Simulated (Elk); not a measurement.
# Does SrFeO3 carry moments in Elk?

Wanted: the moments of SrFeO3 and the energy gained by spin polarisation.

Program: Elk 11.2.3 (patched build). Level of theory: PBE; all-electron APW+lo, Dirac cores, scalar-relativistic bands. Results are calculated unless marked as measured.

Experimental background.

“Neutron diffraction study of spin and charge ordering in SrFeO(3-delta)” (2012, arxiv:1207.0921) reports for SrFeO3, cubic perovskite, by single-crystal neutron diffraction (floating-zone crystal annealed at 5 kbar oxygen, 2 K): moment (ordered Fe4+ moment in helical phase I) 2.96 ± 0.012 μB.

Report form: the programs' logs are mostly left out.

## (1) Set-up

The structure is cubic, space group Pm-3m (No. 221). Conventional cell: a = 3.829 Å, b = 3.829 Å, c = 3.829 Å, α = 90.00°, β = 90.00°, γ = 90.00°. Sr has 12 O at 2.71 Å nearest. Nearest to Fe lie 6 O at 1.91 Å. Nearest to O lie 2 Fe at 1.91 Å and 4 Sr at 2.71 Å. Farther neighbours and most contacts between anions are not listed.

The cell comes from a database of computed structures and need not be the stable phase.

## (2) Start 1: ferro +

The parallel start comes first: it fits the smallest cell, keeps the most symmetry and shows whether parallel moments form.

Moments are seeded by fields in the spheres (the last three columns under atoms), set against the wanted direction and reduced each loop.

Input file elk.in:

```
tasks
  0

xctype
  20

reducebf
  0.6

epsengy
  1e-05

maxscl
  100

rgkmax
  7.0

nempty
  12

swidth
  0.003

lmaxi
  3

spinpol
  .true.

sppath
  './'

avec
  7.23540945153 0.00000000000 0.00000000000
  0.00000000000 7.23540945153 0.00000000000
  0.00000000000 0.00000000000 7.23540945153

atoms
  3
  'Sr.in'
  1
  0.0000000000 0.0000000000 0.0000000000   0.000000 0.000000 0.000000
  'Fe.in'
  1
  0.5000000000 0.5000000000 0.5000000000   0.000000 0.000000 -0.600000
  'O.in'
  3
  0.0000000000 0.5000000000 0.5000000000   0.000000 0.000000 0.000000
  0.5000000000 0.0000000000 0.5000000000   0.000000 0.000000 0.000000
  0.5000000000 0.5000000000 0.0000000000   0.000000 0.000000 0.000000

ngridk
  6 6 6
```

Command:

```console
> OMP_NUM_THREADS=2 elk
```

The job ended after 2.3 min (2 threads of AMD EPYC 7R43, shared host; peak memory 0.24 GiB; 4.5 min of CPU time).

Spin moment in the muffin-tin sphere by atom:

| atom | spin moment in the muffin-tin sphere (μB) |
| --- | --- |
| Sr1 | 0.01 |
| Fe2 | 2.77 |
| O3 | 0.14 |
| O4 | 0.14 |
| O5 | 0.14 |

Numbers from this step:

```
density of states at the Fermi level : 2.156 states/eV/cell
moment between the spheres           : 0.1627 μB
magnetization                        : 3.366 μB
final state                          : ferromagnetic
```

After 21 cycles the largest moment stands at 2.77 μB.

## (3) Start 2: no spin polarisation

This run holds no moments, which gives a state to set the others against.

elk.in, as its differences from that of step 2:

```diff
@@ -5,5 +5,2 @@
   20
-
-reducebf
-  0.6
 
@@ -27,5 +24,2 @@
 
-spinpol
-  .true.
-
 sppath
@@ -45,3 +39,3 @@
   1
-  0.5000000000 0.5000000000 0.5000000000   0.000000 0.000000 -0.600000
+  0.5000000000 0.5000000000 0.5000000000   0.000000 0.000000 0.000000
   'O.in'
```

Command:

```console
> OMP_NUM_THREADS=2 elk
```

The job ended after 22 s (2 threads; peak memory 0.12 GiB).

Numbers from this step:

```yaml
density_of_states_at_the_fermi_level: 8.433 states/eV/cell
final_state: non-magnetic (no spin polarisation)
```

It lies 904 meV a seeded atom over the first start.

## (4) Energies of the orders

These are free energies at a smearing of 0.0816 eV, so its entropy term is in the differences. They are divided by the number of seeded atoms, so that cells of unlike size compare.

Orders:

```csv
start,final state,typed order kept,energy over the lowest (meV a seeded atom),largest sphere moment (μB),net moment (μB a primitive cell),DOS at the Fermi level (states/eV a primitive cell),mesh matched,CPU time (s)
ferro +,ferromagnetic,yes,0,2.768,3.366,2.156,yes,272.9
no spin polarisation,non-magnetic,-,904.3,0,0,8.433,yes,40.86
```

## (5) The lowest state with spin–orbit coupling

Orbital moments arise only with spin–orbit coupling, and measured moments hold them.

The run goes on from the saved lowest state, with the moments along the z axis of the cell.

elk.in, as its differences from that of step 3:

```diff
@@ -1,3 +1,4 @@
 tasks
-  0
+  1
+  15
 
@@ -5,2 +6,5 @@
   20
+
+reducebf
+  0.6
 
@@ -24,2 +28,11 @@
 
+spinpol
+  .true.
+
+spinorb
+  .true.
+
+cmagz
+  .true.
+
 sppath
@@ -39,3 +52,3 @@
   1
-  0.5000000000 0.5000000000 0.5000000000   0.000000 0.000000 0.000000
+  0.5000000000 0.5000000000 0.5000000000   0.000000 0.000000 -0.000600
   'O.in'
```

Command:

```console
> OMP_NUM_THREADS=2 elk
```

It took 7.1 min on 2 threads; peak memory 0.27 GiB; 14 min of CPU time.

Spin moment in the muffin-tin sphere by atom:

```
atom  spin moment in the muffin-tin sphere (μB)
 Sr1                                       0.01
 Fe2                                       2.76
  O3                                       0.14
  O4                                       0.14
  O5                                       0.14
```

Read from the output:

| Quantity | Value |
| --- | --- |
| density of states at the Fermi level | 2.131 states/eV/cell |
| moment between the spheres | 0.1624 μB |
| magnetization | 3.358 μB |
| final state | ferromagnetic |

Orbital moment <L> in the sphere by atom:

| atom | x (μB) | y (μB) | z (μB) | size |
| --- | --- | --- | --- | --- |
| Sr1 | 0.0000 | 0.0000 | 0.0002 | 0.0002 |
| Fe2 | 0.0000 | 0.0000 | 0.0260 | 0.0260 |
| O3 | 0.0000 | 0.0000 | 0.0035 | 0.0035 |
| O4 | 0.0000 | 0.0000 | 0.0035 | 0.0035 |
| O5 | 0.0000 | 0.0000 | 0.0005 | 0.0005 |

## (6) Results

```
lower run                                                            : with moments
largest site moment                                                  : 2.77 μB
energy gained by spin polarisation                                   : 904 meV a seeded atom
with spin–orbit coupling: largest spin moment and its orbital moment : 2.76 and 0.0260 μB
```

**Reading.** The crystal holds moments, up to 2.77 μB, and gains 904 meV a seeded atom by them. The orbital moment is almost quenched. No antiferromagnetic order was tried, so the session says nothing on how the moments order. Computed site moments are spin alone, inside the muffin-tin sphere; measured ones also hold the orbital part and what lies outside the sphere, and fluctuations can lower them. With a GGA and lmaxo under 10 this build's totals carry angular errors that reach some ten meV an atom in oxides, so smaller differences are in doubt.

Computed beside measured:

| quantity | measured | PBE |
| --- | --- | --- |
| moment (Fe) (μB) | 2.96 | 2.77 (-6.5 %) |

Measured values from arxiv:1207.0921 (2012).

**Verdict.** The moment is off by -6.5 %. No cell relaxation is part of this session.

[Logs and program files are shortened in this print: banners, set-up blocks, solver, clock and traceback lines can be left out without a mark of their own.]

[Logs are printed without paths, hosts, clocks, repeated set-up lines and the standing remarks that a program may print on its own settings, such as how far it seeks lower states.]

[Hosts, paths, dates, database ids (printed as entryN), source tags and the programs' standing remarks are cut or masked in the printed files.]

[Where a cell is said to come from a database of computed structures, the database is the Materials Project.]
